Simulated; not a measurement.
# Angle-resolved view of bilayer PbSnS2, part 2 of 2

Wanted: the bands by layer, the work function or ionisation potential, and valence spectra of bilayer PbSnS2. Spin–orbit coupling is left out of the bands unless a step names it.

DFT, LDA, plane-wave PAW, default files, scalar-relativistic.

So far, gap on the k-mesh (eV): step 2 (the crystal that the slab is cut from) 0.787.

## (4) Layer-resolved bands, DOS and potential (continued)

Simulated valence spectra by photon energy, shown to 13 eV, since a deeper line would dwarf them at some energies; the 100 % can be that line's tail at the edge; this run's widths, added to any smearing of the DOS itself: Gaussian 0.2 eV, Lorentzian 0.2 eV plus 0.08 an eV of depth. Table of intensity by binding energy, zero at the valence-band maximum; values in % of the maximum within 13 eV:

```csv
binding energy (eV),21.2 eV,150 eV,1486.7 eV,2150 eV,9251.7 eV
-1.0,2.81,3.25,4.54,4.30,4.08
-0.5,5.00,5.58,6.05,5.69,5.83
0.0,20.1,22.5,16.1,14.9,18.1
0.5,65.8,69.7,46.3,42.8,56.4
1.0,77.0,76.6,47.7,43.2,55.6
1.5,99.7,99.7,53.4,46.3,50.2
2.0,97.2,93.0,51.7,44.4,43.6
2.5,94.2,88.1,51.2,44.7,44.9
3.0,80.0,71.8,45.2,40.1,42.0
3.5,67.0,58.0,40.3,36.5,40.0
4.0,50.0,42.5,33.5,31.1,36.1
4.5,28.0,24.5,23.6,22.5,27.3
5.0,12.5,14.5,18.7,18.4,24.1
5.5,10.3,16.8,24.1,24.4,35.7
6.0,13.6,23.9,34.1,35.0,55.4
6.5,16.5,28.6,41.2,42.5,70.5
7.0,12.9,20.2,34.5,36.1,62.1
7.5,13.5,18.1,36.1,38.5,73.3
8.0,15.6,19.2,40.9,44.2,88.8
8.5,10.8,14.3,32.9,35.1,64.3
9.0,4.79,8.86,23.7,24.5,34.8
9.5,2.43,7.58,22.3,22.7,25.7
10.0,1.54,8.68,25.2,25.4,25.7
10.5,1.10,12.3,32.2,32.3,31.2
11.0,-,21.9,48.1,47.9,46.0
11.5,-,41.1,79.3,78.7,76.6
12.0,-,49.3,99.6,99.4,99.1
12.5,-,40.5,93.7,94.5,95.0
```

Maxima picked by a test of local sharpness, so broad peaks and shoulders can be missing; peaks within 0.45 eV of a curve's cut are left out. Valence peaks, by row:

```csv
photon energy (eV),binding energy (eV),height (% of the maximum within 13 eV),main shell,its share (%)
21.2,7.939,15.7,S 3p,56.25
21.2,6.389,16.79,S 3p,81.57
21.2,2.589,94.8,S 3p,79.73
21.2,1.939,97.44,S 3p,83.94
21.2,1.439,100,S 3p,84.74
21.2,0.589,67.58,S 3p,82.38
150,20.74,70.08,Sn 4d,94.93
150,16.39,93.23,Pb 5d,93.94
150,11.94,49.68,S 3s,86.62
150,7.889,19.48,S 3p,47.9
150,6.339,29.55,S 3p,52.05
150,2.539,88.33,S 3p,93.03
150,1.489,100,S 3p,94.14
150,0.539,70.84,S 3p,87.61
1487,20.79,667.5,Sn 4d,96.59
1487,16.44,707.1,Pb 5d,95.29
1487,12.09,100,S 3s,58.96
1487,7.939,41.08,Pb 6s,38.97
1487,6.389,41.68,Sn 5s,44.34
1487,2.589,51.56,S 3p,53.51
1487,1.989,51.8,S 3p,57.72
1487,1.289,55.56,S 3p,53.03
1487,0.589,47.41,S 3p,41.87
2150,20.79,532.2,Sn 4d,95.22
2150,16.44,783.2,Pb 5d,96.58
2150,12.09,100,S 3s,56.71
2150,7.939,44.42,Pb 6s,44.68
2150,6.389,42.96,Sn 5s,48.27
2150,2.589,45.06,S 3p,42.21
2150,2.039,44.51,S 3p,45.97
2150,1.239,49.44,S 3p,40.14
2150,0.589,43.89,S 3p,31.05
9252,20.79,169.8,Sn 4d,85.61
9252,16.49,727.3,Pb 5d,98.55
9252,12.09,100,S 3s,53.89
9252,7.939,89.27,Pb 6s,69.12
9252,6.439,70.92,Sn 5s,62.34
9252,2.639,45.64,Pb 6p,34.75
9252,1.189,61.28,Pb 6s,30.61
9252,0.589,58.28,Sn 5s,48.48
```

From the valence-band maximum. The planar mean, electrostatic potential by z:

```csv
z (Å),"planar mean, electrostatic potential (eV)"
0.0,4.74
0.5,4.54
1.0,4.33
1.5,4.24
2.0,4.24
2.5,4.24
3.0,4.24
3.5,4.24
4.0,4.24
4.5,4.24
5.0,4.23
5.5,4.19
6.0,4.05
6.5,3.45
7.0,0.715
7.5,-6.27
8.0,-10.2
8.5,-7.64
9.0,0.655
9.5,1.86
10.0,-3.86
10.5,-5.20
11.0,-3.46
11.5,-0.253
12.0,2.03
12.5,-2.04
13.0,-8.47
13.5,-9.70
14.0,-3.75
14.5,2.36
15.0,0.736
15.5,-4.98
16.0,-4.06
16.5,-2.00
17.0,2.43
17.5,4.53
18.0,5.05
18.5,5.17
19.0,5.20
19.5,5.21
20.0,5.21
20.5,5.21
21.0,5.21
21.5,5.21
22.0,5.21
22.5,5.21
23.0,5.08
23.5,4.88
```

Shapes are the site's partial DOS without matrix elements, which overweights lines from ligand s bands. The intensity by emission energy less the core level's binding energy, zero at the valence-band maximum; read off at these points; values in % of the unpolarised maximum:

```csv
emission energy less the core level's binding energy (eV),S K-beta,"S K-beta, E along x","S K-beta, E along y","S K-beta, E along z","S L2,3"
-22.0,0.275,0.276,0.261,0.290,0.581
-21.0,0.383,0.383,0.356,0.409,0.855
-20.0,0.366,0.364,0.345,0.389,0.915
-19.0,0.359,0.353,0.344,0.379,1.10
-18.0,0.452,0.438,0.433,0.485,1.64
-17.0,0.714,0.681,0.679,0.783,3.15
-16.0,0.778,0.753,0.739,0.843,4.17
-15.0,0.671,0.655,0.644,0.712,6.15
-14.0,0.821,0.795,0.788,0.878,16.5
-13.0,1.24,1.19,1.18,1.35,54.4
-12.0,1.50,1.42,1.43,1.63,99.7
-11.0,1.56,1.53,1.51,1.65,33.7
-10.0,2.31,2.27,2.23,2.42,9.45
-9.0,5.31,5.06,5.24,5.64,5.76
-8.0,11.7,12.1,10.6,12.6,9.84
-7.0,13.8,16.0,11.0,14.5,7.78
-6.0,15.1,15.2,14.1,16.0,9.84
-5.0,18.0,18.1,19.0,16.9,3.77
-4.0,49.1,49.4,49.6,48.2,3.09
-3.0,81.0,84.3,84.8,73.8,3.37
-2.0,99.5,103,97.1,98.2,3.09
-1.9,99.9,105,97.3,97.6,2.93
-1.8,99.9,106,97.5,96.4,2.83
-1.0,79.8,69.5,80.6,89.3,2.75
0.0,27.5,22.0,31.9,28.8,0.924
1.0,6.53,5.82,6.97,6.79,0.324
```

Shapes are the site's partial DOS without matrix elements, which overweights lines from ligand s bands. Emission peaks, by row:

```csv
line,energy (eV),height (%)
S K-beta,-6.389,16.27
S K-beta,-1.839,100
"S K-beta, E along x",-6.539,17.29
"S K-beta, E along x",-1.739,105.9
"S K-beta, E along y",-7.939,10.62
"S K-beta, E along y",-6.289,14.65
"S K-beta, E along y",-1.689,97.65
"S K-beta, E along z",-6.389,17.14
"S K-beta, E along z",-2.039,98.43
"S K-beta, E along z",-1.289,95.59
"S L2,3",-11.99,100
"S L2,3",-7.939,9.929
"S L2,3",-6.289,10.96
```

The broadened DOS, unweighted empty DOS by E, zero at the valence-band maximum; read off at these points:

```csv
E (eV),"broadened DOS, unweighted empty DOS (states/eV/cell)"
-0.96,0
-0.86,0
-0.66,0
-0.56,0
-0.46,0
-0.36,0
-0.16,0
-0.06,0
0.04,0
0.24,1.1e-4
0.34,5.5e-4
0.44,0.00233
0.64,0.0249
0.74,0.0635
0.84,0.139
0.94,0.264
1.14,0.715
1.24,1.08
1.34,1.58
1.54,2.95
1.64,3.67
1.74,4.23
1.94,4.59
2.04,4.54
2.14,4.54
2.24,4.66
2.44,5.09
2.54,5.22
2.64,5.27
2.84,5.44
2.94,5.68
3.04,6.08
3.24,7.19
3.34,7.65
3.44,7.86
3.54,7.78
3.74,7.00
3.84,6.45
```

Recipe: projected DOS times atomic cross section and asymmetry factor (unpolarised light, 60° from the beam), occupied states only, Fermi edge at 77 K, a Lorentzian width of 0.2 eV growing by 0.08 eV per eV of binding energy, and a resolution of 0.2 eV. Each atom is damped by exp[−depth/(λ cos θ)], θ = 0° from the normal, λ from the universal curve. Curves are cut 10 eV under the photon energy, above any shell that the free atom's threshold puts out of reach, or at the lower edge of the window: 10.7 eV at 21.2 eV, 23 eV at 150 eV, 23 eV at 1486.7 eV, 23 eV at 2150 eV and 23 eV at 9251.7 eV. Matrix elements of the solid and inelastic losses aren't modelled, nor non-dipole terms, which matter above 3 keV.

Share of each shell in the spectrum's area (%), by photon energy:

```csv
shell,21.2 eV,150 eV,1486.7 eV,2150 eV,9251.7 eV
Sn 5s,0.1,2.6,1.5,1.8,5.3
Sn 5p,8.6,0.9,0.9,1.0,1.5
Sn 4d,0.0,20.8,47.0,39.0,15.1
S 3s,0.0,13.8,4.5,4.5,5.8
S 3p,78.3,37.4,2.9,2.1,0.7
Pb 6s,3.4,0.8,1.1,1.4,5.9
Pb 6p,9.6,0.4,0.6,0.7,2.5
Pb 5d,0.0,23.2,41.6,49.4,63.2
```

Cross sections used, in Mb an electron:

```csv
shell,21.2 eV,150 eV,1486.7 eV,2150 eV,9251.7 eV
Sn 5s,0.0091,0.020,6.1e-4,3.2e-4,1.8e-5
Sn 5p,0.64,0.0077,3.7e-4,1.8e-4,5.4e-6
Sn 4d,-,0.036,0.0037,0.0013,1.0e-5
S 3s,-,0.067,9.8e-4,4.3e-4,1.0e-5
S 3p,1.1,0.071,2.5e-4,8.0e-5,5.0e-7
Pb 6s,0.31,0.010,4.9e-4,2.7e-4,2.0e-5
Pb 6p,0.99,0.0060,2.8e-4,1.6e-4,9.6e-6
Pb 5d,-,0.051,0.0037,0.0018,4.3e-5
```

Regions along c: top from 13.3 to 20.0 Å, middle from 10.5 to 13.3 Å, bottom from 3.9 to 10.5 Å. The top region's edge passes close to a layer, so the weights are only a guide.

States with weight above 0.08 nearest the zero at X of the zone, within the window kept, -7.4 to 4.7 eV (levels that the program groups as degenerate share a row):

```csv
E (eV),"weight, total","weight, top","weight, middle","weight, bottom"
-1.91,1.00,0.28,0.26,0.46
-1.47,1.00,0.74,0.14,0.12
-1.35,1.00,0.20,0.27,0.54
-1.09,1.00,0.28,0.24,0.47
-1.04,1.00,0.18,0.54,0.28
-0.35,1.00,0.92,0.05,0.03
1.22,1.00,0.03,0.10,0.87
1.46,1.00,0.24,0.40,0.35
1.78,1.00,0.35,0.39,0.26
1.93,1.00,0.86,0.10,0.04
```

States with weight above 0.08 nearest the zero at Γ of the zone, within the window kept, -7.4 to 4.7 eV (levels that the program groups as degenerate share a row):

```csv
E (eV),"weight, total","weight, top","weight, middle","weight, bottom"
-2.78,1.00,0.68,0.16,0.17
-2.63,1.00,0.44,0.18,0.38
-2.05,1.00,0.17,0.17,0.66
-1.79,1.00,0.23,0.29,0.47
-1.56,1.00,0.64,0.25,0.12
-1.54,1.00,0.66,0.20,0.14
-0.70,1.00,0.07,0.36,0.57
-0.46,1.00,0.67,0.29,0.03
1.63,1.00,0.26,0.17,0.57
2.60,1.00,0.11,0.41,0.48
```

States with weight above 0.08 nearest the zero at Y of the zone, within the window kept, -7.4 to 4.7 eV (levels that the program groups as degenerate share a row):

```csv
E (eV),"weight, total","weight, top","weight, middle","weight, bottom"
-1.85,1.00,0.32,0.02,0.67
-1.66,1.00,0.52,0.23,0.26
-1.60,1.00,0.61,0.33,0.06
-1.01,1.00,0.15,0.10,0.75
-0.64,1.00,0.49,0.31,0.20
-0.53,1.00,0.25,0.41,0.34
0.00,1.00,0.77,0.13,0.11
1.30,1.00,0.19,0.43,0.38
1.52,1.00,0.09,0.15,0.77
1.85,1.00,0.83,0.11,0.05
```

States with weight above 0.08 nearest the zero at S of the zone, within the window kept, -7.4 to 4.7 eV (levels that the program groups as degenerate share a row):

```csv
E (eV),"weight, total","weight, top","weight, middle","weight, bottom"
-3.17,1.00,0.60,0.20,0.20
-3.02,1.00,0.59,0.18,0.23
-1.91,1.00,0.23,0.32,0.45
-1.71,1.00,0.40,0.31,0.28
-1.23,1.00,0.63,0.23,0.14
-1.03,1.00,0.40,0.29,0.31
3.08,1.00,0.11,0.21,0.68
3.32,1.00,0.32,0.27,0.42
3.41,1.00,0.40,0.34,0.27
3.44,1.00,0.51,0.26,0.23
```

The largest force component on a free atom is 0.107 eV/Å. The relaxation held a dispersion term that this run leaves out, so the two needn't agree; the term doesn't enter the levels.

## (5) Results

```json
{"ionisation potential": "5.21 eV (upper face; lower face 4.24 eV)", "electron affinity (Kohn–Sham)": "4.12 eV (slab's lowest empty level against the upper vacuum)"}
```

In words: The valence top of bilayer PbSnS2 lies 5.21 eV (upper face; lower face 4.24 eV) below the vacuum and the lowest empty level 4.12 eV below the vacuum of the upper face. The gap on the path is indirect, from a point between Γ and Y to a point between X and Γ. The scalar-relativistic gap is 0.31 eV wider than in the crystal as given, the usual direction, since the bands that disperse along the stacking narrow in few sheets; relaxation of the sheet may add to it. At 21.2 eV the valence spectrum has its highest listed peaks within 10.2 eV at 0.6 eV (S 3p), 1.4 eV (S 3p), 1.9 eV (S 3p) and 2.6 eV (S 3p). At 1486.7 eV the valence spectrum has its highest listed peaks within 13 eV at 0.6 eV (mixed, S 3p leading), 1.3 eV (S 3p), 2.0 eV (S 3p), 2.6 eV (S 3p) and 12.1 eV (S 3s), and the deeper Pb 5d line at 16.4 eV is higher still (without the spin–orbit splitting that a measurement shows). The shell named is the one with most of the intensity, cross sections included, not always the one with most states there. The structure comes from a computed Materials Project entry, not from a measurement. The in-plane lattice is the parent's, not this functional's own, and band edges are sensitive to such strain. Where the k-mesh misses a band edge that the path finds, ionisation potential and affinity are moved to the path's edges (step: bands). Semilocal functionals put filled localised shells such as Sn 4d too near the top of the filled states. Spin–orbit coupling is left out, which matters for the heavy atoms here. The affinity uses the Kohn–Sham gap, which is too small, so the true affinity is lower and the true ionisation potential usually higher.

Wall times of the underlying runs (SnPbS2, 8 atoms, cutoff 420 eV), all on 4 threads of Arm Neoverse V2, shared host:

| run | level | k-mesh | dense mesh | wall time |
| --- | --- | --- | --- | --- |
| SCF, fields at the nuclei and DOS | LDA | 8×6×4 | 10×10×4 | 47 s |
| relaxation of atoms | LDA+D3(BJ) | 6×6×1 | – | 49 s |
| SCF, states at listed k-points, fields at the nuclei and DOS | LDA | 6×6×1 | – | 46 s |

[Logs are printed without paths, hosts, clocks, repeated set-up lines and the standing remarks that a program may print on its own settings, such as how far it seeks lower states.]

[Hosts, paths, dates, database ids (printed as entryN), source tags and the programs' standing remarks are cut or masked in the printed files.]

[Maps of the electrostatic potential energy from the program leave out the sawtooth potential of an applied field or a dipole correction, so their vacuum need not be flat; work functions include it.]
